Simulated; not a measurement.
**MnGe: parallel and opposed starts**

Aim: find out whether MnGe carries moments, and which collinear order costs least.

Main program and level: unnamed code; PBEsol; plane-wave spin-polarised DFT, collinear, default PAW files, self-consistent single point.

**Measured values to reproduce.**

“Magnetic ground state and spin fluctuations in MnGe chiral magnet as studied by Muon Spin Rotation” (2016, arxiv:1602.01756) quotes from earlier work for MnGe, B20 cubic (same polycrystalline sample, earlier work, 10 K): moment (ordered moment per Mn in the helical state) 1.83 μB [Ordered moment of the long-period helix at 10 K, from earlier neutron data; the …].

Most raw output is cut from this account.

In doubt: warnings of the run leave room for a lower electronic state (step 3), so energies may not be the lowest and differences between runs may mislead.

### Step 1. Set-up

It takes space group P2_13 (No. 198, cubic). Conventional cell: a = 4.725 Å, b = 4.725 Å, c = 4.725 Å, α = 90.00°, β = 90.00°, γ = 90.00°. Nearest to Mn lie 7 Ge at 2.41 to 2.65 Å. Nearest to Ge lie 7 Mn at 2.41 to 2.65 Å. Farther neighbours are not listed.

### Step 2. Start 1: ferro ++++

The first start has every moment pointing the same way.

Input file input.yaml:

```yaml
crystal:
  lattice:
    - [4.72500306, 0.0, 0.0]
    - [0.0, 4.72500306, 0.0]
    - [0.0, 0.0, 4.72500306]
  atoms:
    - { symbol: Mn, position: [0.63711182, 0.13711182, 0.36288818], spin: 3.5 }
    - { symbol: Mn, position: [0.13711182, 0.36288818, 0.63711182], spin: 3.5 }
    - { symbol: Mn, position: [0.36288818, 0.63711182, 0.13711182], spin: 3.5 }
    - { symbol: Mn, position: [0.86288818, 0.86288818, 0.86288818], spin: 3.5 }
    - { symbol: Ge, position: [0.34236337, 0.84236337, 0.65763663] }
    - { symbol: Ge, position: [0.84236337, 0.65763663, 0.34236337] }
    - { symbol: Ge, position: [0.65763663, 0.34236337, 0.84236337] }
    - { symbol: Ge, position: [0.15763663, 0.15763663, 0.15763663] }
magnetization:
  spin_polarized: true
kpoints:
  mp_grid: { grid: [8, 8, 8] }
hamiltonian:
  xc: pbesol
scf:
  occupations: { method: fermi_dirac, width: 0.15 }
checkpoint:
  write: ground.run
  compress: false
  write_wavefunctions: false
  write_every: 100000
```

Command:

```bash
$ dft run input.yaml --threads 4 --pin off --max-ram 8192MiB --backend cpu --events-out ev --progress --plain --runs-dir out
```

It took 29 s on 4 threads of Arm Neoverse V2, shared host; peak memory 0.82 GiB.

Site moment by atom:

```
atom  site moment (μB)
 Mn1              1.82
 Mn2              1.82
 Mn3              1.82
 Mn4              1.82
 Ge5             -0.08
 Ge6             -0.08
 Ge7             -0.08
 Ge8             -0.08
```

The run ends ferromagnetic, with moments up to 1.82 μB.

### Step 3. Run 2 (antiferro ++−−)

Now an order with opposed moments, at the same cutoff and smearing.

input.yaml, the sections that differ from step 2:

```yaml
crystal:
  lattice:
    - [4.72500306, 0.0, 0.0]
    - [0.0, 4.72500306, 0.0]
    - [0.0, 0.0, 4.72500306]
  atoms:
    - { symbol: Mn, position: [0.63711182, 0.13711182, 0.36288818], spin: 3.5 }
    - { symbol: Mn, position: [0.13711182, 0.36288818, 0.63711182], spin: 3.5 }
    - { symbol: Mn, position: [0.36288818, 0.63711182, 0.13711182], spin: -3.5 }
    - { symbol: Mn, position: [0.86288818, 0.86288818, 0.86288818], spin: -3.5 }
    - { symbol: Ge, position: [0.34236337, 0.84236337, 0.65763663] }
    - { symbol: Ge, position: [0.84236337, 0.65763663, 0.34236337] }
    - { symbol: Ge, position: [0.65763663, 0.34236337, 0.84236337] }
    - { symbol: Ge, position: [0.15763663, 0.15763663, 0.15763663] }
# magnetization, kpoints, hamiltonian, scf, checkpoint: as in step 2
```

Run time: 2.8 min. Hardware: 4 threads; peak memory 2 GiB.

Site moment by atom:

```
atom  site moment (μB)
 Mn1              1.44
 Mn2              1.44
 Mn3             -1.44
 Mn4             -1.44
 Ge5              0.00
 Ge6              0.00
 Ge7              0.00
 Ge8              0.00
```

The run ends antiferromagnetic, with moments up to 1.44 μB, 32.7 meV an atom above the first run in free energy.

### Step 4. Start 3: antiferro q=(0,1/2,1/2) +−+−+−+−

Wavevectors q are in fractions of the reciprocal vectors of the first cell as typed.

The cell is doubled to 16 atoms to hold this order.

Input file input.yaml:

```yaml
crystal:
  lattice:
    - [4.72500306, 0.0, 0.0]
    - [0.0, 9.45000612, 0.0]
    - [0.0, 4.72500306, 4.72500306]
  atoms:
    - { symbol: Mn, position: [0.63711182, 0.88711182, 0.36288818], spin: 3.5 }
    - { symbol: Mn, position: [0.63711182, 0.38711182, 0.36288818], spin: -3.5 }
    - { symbol: Mn, position: [0.13711182, 0.86288818, 0.63711182], spin: 3.5 }
    - { symbol: Mn, position: [0.13711182, 0.36288818, 0.63711182], spin: -3.5 }
    - { symbol: Mn, position: [0.36288818, 0.25, 0.13711182], spin: 3.5 }
    - { symbol: Mn, position: [0.36288818, 0.75, 0.13711182], spin: -3.5 }
    - { symbol: Mn, position: [0.86288818, 0.0, 0.86288818], spin: 3.5 }
    - { symbol: Mn, position: [0.86288818, 0.5, 0.86288818], spin: -3.5 }
    - { symbol: Ge, position: [0.34236337, 0.09236337, 0.65763663] }
    - { symbol: Ge, position: [0.34236337, 0.59236337, 0.65763663] }
    - { symbol: Ge, position: [0.84236337, 0.15763663, 0.34236337] }
    - { symbol: Ge, position: [0.84236337, 0.65763663, 0.34236337] }
    - { symbol: Ge, position: [0.65763663, 0.75, 0.84236337] }
    - { symbol: Ge, position: [0.65763663, 0.25, 0.84236337] }
    - { symbol: Ge, position: [0.15763663, 0.0, 0.15763663] }
    - { symbol: Ge, position: [0.15763663, 0.5, 0.15763663] }
magnetization:
  spin_polarized: true
kpoints:
  mp_grid: { grid: [8, 4, 8] }
hamiltonian:
  xc: pbesol
scf:
  occupations: { method: fermi_dirac, width: 0.15 }
checkpoint:
  write: ground.run
  compress: false
  write_wavefunctions: false
  write_every: 100000
```

Run time: 5 min. Hardware: 4 threads; peak memory 4.6 GiB.

Residual by cycle:

cycle, log10 residual and a bar from the least value:
```
        1        1.0 ##############################
        2        0.2 ########################
        4       -0.5 ####################
        5       -0.1 ######################
        7       -2.0 #########
        8       -1.8 ##########
       10       -1.5 ############
       11       -3.3 
       13       -3.0 ##
       14       -2.8 ####
       16       -2.0 #########
       17       -1.6 ############
```

The run was cut off at its time limit.

After 17 cycles the residual stands at 0.027.

### Step 5. Start 4: antiferro q=(0,1/2,1/2) +−−++−+−

This order needs a doubled cell of 16 atoms.

Edit input.yaml of step 4 so:

```diff
@@ -8,4 +8,4 @@
     - { symbol: Mn, position: [0.63711182, 0.38711182, 0.36288818], spin: -3.5 }
-    - { symbol: Mn, position: [0.13711182, 0.86288818, 0.63711182], spin: 3.5 }
-    - { symbol: Mn, position: [0.13711182, 0.36288818, 0.63711182], spin: -3.5 }
+    - { symbol: Mn, position: [0.13711182, 0.86288818, 0.63711182], spin: -3.5 }
+    - { symbol: Mn, position: [0.13711182, 0.36288818, 0.63711182], spin: 3.5 }
     - { symbol: Mn, position: [0.36288818, 0.25, 0.13711182], spin: 3.5 }
```

The job ended after 5 min (4 threads; peak memory 5.6 GiB).

The run was cut off at the time limit after its SCF loop had closed; no result of it is taken.

The program's message: “Error: SIGTERM received: cancelled ahead of the end of the searches for a lower state and the checks behind the self-consistent cycle: the result that stood is reported, with what was made of it, and …”

### Step 6. Energies of the orders

Lowest of the starts tried; no proof of the ground state. Ranking, by row:

```
   typed order        final state  order kept  energy over the lowest (meV an atom)  energy (meV a magnetic atom)  largest moment (μB)  net moment (μB a cell)  atoms
    ferro ++++      ferromagnetic         yes                                     0                             0                1.823                   6.993      8
antiferro ++--  antiferromagnetic         yes                                 32.73                         65.46                1.443                       0      8
```

### Step 7. What came out

| Quantity | Value |
| --- | --- |
| lowest state found | ferromagnetic (typed ferro ++++) |
| largest site moment in that state | 1.82 μB |
| net moment a cell in that state | 6.99 μB |
| next state | antiferromagnetic, 65.5 meV a magnetic atom higher |

What this shows: Of the runs that finished, the ferromagnetic state from the start «ferro ++++» lies lowest, with moments up to 1.82 μB, 65 meV a magnetic atom below the next, an antiferromagnetic state. A coupling run on the lowest state with moments reads a negative rotation (-0.93 meV a cell at q = (0.00, 0.00, 0.12) of its cell, a point of a coarse mesh), so another order, collinear or not, may lie lower; for orders in the ranking the self-consistent energies outweigh this reading. Not in the ranking, since the run did not finish: «antiferro q=(0,1/2,1/2) +−+−+−+−» and «antiferro q=(0,1/2,1/2) +−−++−+−». These are free energies at a smearing of 0.15 eV.

What this leaves open: Only free energies at a smearing of 0.15 eV are compared; with states at the Fermi level the differences shift at zero width. Only the starts of this study were tried, which is no proof of the ground state: further patterns and wavevectors are not in the ranking. Computed site moments are spin alone, inside a sphere; measured ones hold the orbital part as well. The cell is a computed entry of a database, at its computed volume; whether it is the phase that this substance takes at low temperature was not checked, so the results belong to this structure alone.

Computed beside measured:

| quantity | measured | PBEsol |
| --- | --- | --- |
| moment (Mn) (μB) | 1.83 | 1.82 (-0.4 %) |

Measured values from arxiv:1602.01756 (2016).

Verdict: The moment is off by -0.4 %. No cell relaxation is part of this session.

[Logs and program files are shortened in this print: banners, set-up blocks, solver, clock and traceback lines can be left out without a mark of their own.]

[Logs are printed without paths, hosts, clocks, repeated set-up lines and the standing remarks that a program may print on its own settings, such as how far it seeks lower states.]

[Hosts, paths, dates, database ids (printed as entryN), source tags and the programs' standing remarks are cut or masked in the printed files.]

[Where a cell is said to come from a database of computed structures, the database is the Materials Project.]
